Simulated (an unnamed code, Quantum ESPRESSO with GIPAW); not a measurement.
# Does the bridging angle set the 17O η_Q?

All values are calculated: GIPAW with PBEsol, plane-wave PAW files from pslibrary 1.0.0 recipes, without spin-orbit coupling (Quantum ESPRESSO with GIPAW, a patched development version); field gradients by the unnamed code, PAW set soft_2.

Some cells are computed entries of the Materials Project and may be hypothetical forms.

The usual account: A straight bridge is axial, so η_Q tends to zero at 180°. The table holds 9 sites of 8 crystals, from the Crystallography Open Database or the Materials Project.

| crystal | space group | surroundings | bridging angle (°) | 17O η_Q |
| --- | --- | --- | --- | --- |
| AlO(OH) | P1 | bridging Al-O-Al, 118° | 117.6 | 0.09 |
| K2S2O7 | C2/c | bridging S-O-S, 124° | 124.2 | 0.79 |
| GaPO4 | I-4 | bridging Ga-O-P, 131° | 130.8 | 0.42 |
| BPO4 | P3_121 | bridging B-O-P, 137° | 137.1 | 0.32 |
| AlPO4 | P3_221 | bridging Al-O-P, 140° | 140.1 | 0.15 |
| AlPO4 | P3_221 | bridging Al-O-P, 141° | 140.6 | 0.20 |
| Li2Si2O5 | Ccc2 | bridging Si-O-Si, 159° | 159.1 | 0.14 |
| Al2O3 | Pnnm | bridging Al-O-Al, 180° | 180.0 | 0.24 |
| SrAl2B2O7 | R32 | bridging Al-O-Al, 180° | 180.0 | 0.00 |

Q: Fit a line, judge it, and use it on two more sites.

| crystal | space group | surroundings | bridging angle (°) |
| --- | --- | --- | --- |
| BPO4 | P3_121 | bridging B-O-P, 137° | 137.0 |
| B2O3 | Cmc2_1 | bridging B-O-B, 138° | 137.9 |

Least squares gives y = 0.953 − 0.00476 x, with r = -0.46 and a scatter of 0.20 r.m.s. over a range of 0.791. The correlation is weak: this one number explains little here, whatever the sign. Farthest from the line is K2S2O7 (bridging S-O-S, 124°), by +0.43.

| crystal | from the line | calculated | miss |
| --- | --- | --- | --- |
| BPO4, P3_121, x = 137.0 | 0.30 | 0.30 | -0.00 |
| B2O3, Cmc2_1, x = 137.9 | 0.30 | 0.20 | -0.10 |

With so loose a line the test says little. The plain mean of the fitted values, 0.26, would have missed by -0.04 and +0.06, so the line did no better than the mean here. These are static structures at 0 K.

Wall times in the study that this comes from, which may hold more runs than are used here (PBEsol), on shared hosts:

| program | run | formula | atoms | k-mesh | cutoff | hardware | runs | wall time |
| --- | --- | --- | --- | --- | --- | --- | --- | --- |
| unnamed code | SCF and fields at the nuclei | SrAl2B2O7; AlHO2; Al2O3 | 8 to 12 | 4×4×4 to 5×3×7 | 420 eV | 4 threads of Arm Neoverse V2 | 3 | 1.8 to 2.6 s each |
| unnamed code | SCF and fields at the nuclei | B2O3; Li2Si2O5 | 10 to 18 | 3×3×4 to 4×4×4 | 420 eV | 4 threads of Arm Neoverse V1 | 2 | 1.7 to 3 s each |
| unnamed code | SCF and fields at the nuclei | K2S2O7; AlPO4; BPO4 | 18 to 22 | 3×3×3 to 5×5×2 | 420 eV | 8 threads of Arm Neoverse V2 | 3 | 1.2 to 2.4 s each |
| unnamed code | SCF and fields at the nuclei | GaPO4 | 6 | 5×5×5 | 420 eV | 4 threads of Intel Xeon Platinum 8488C (Sapphire Rapids) | 1 | 1.1 s |

Each time is that of one step. Some steps read the files of earlier runs, which need not all be listed here.

[Hosts, paths, dates, database ids (printed as entryN), source tags and the programs' standing remarks are cut or masked in the printed files.]

[This study's Quantum ESPRESSO runs used a patched development version (8.0dev).]
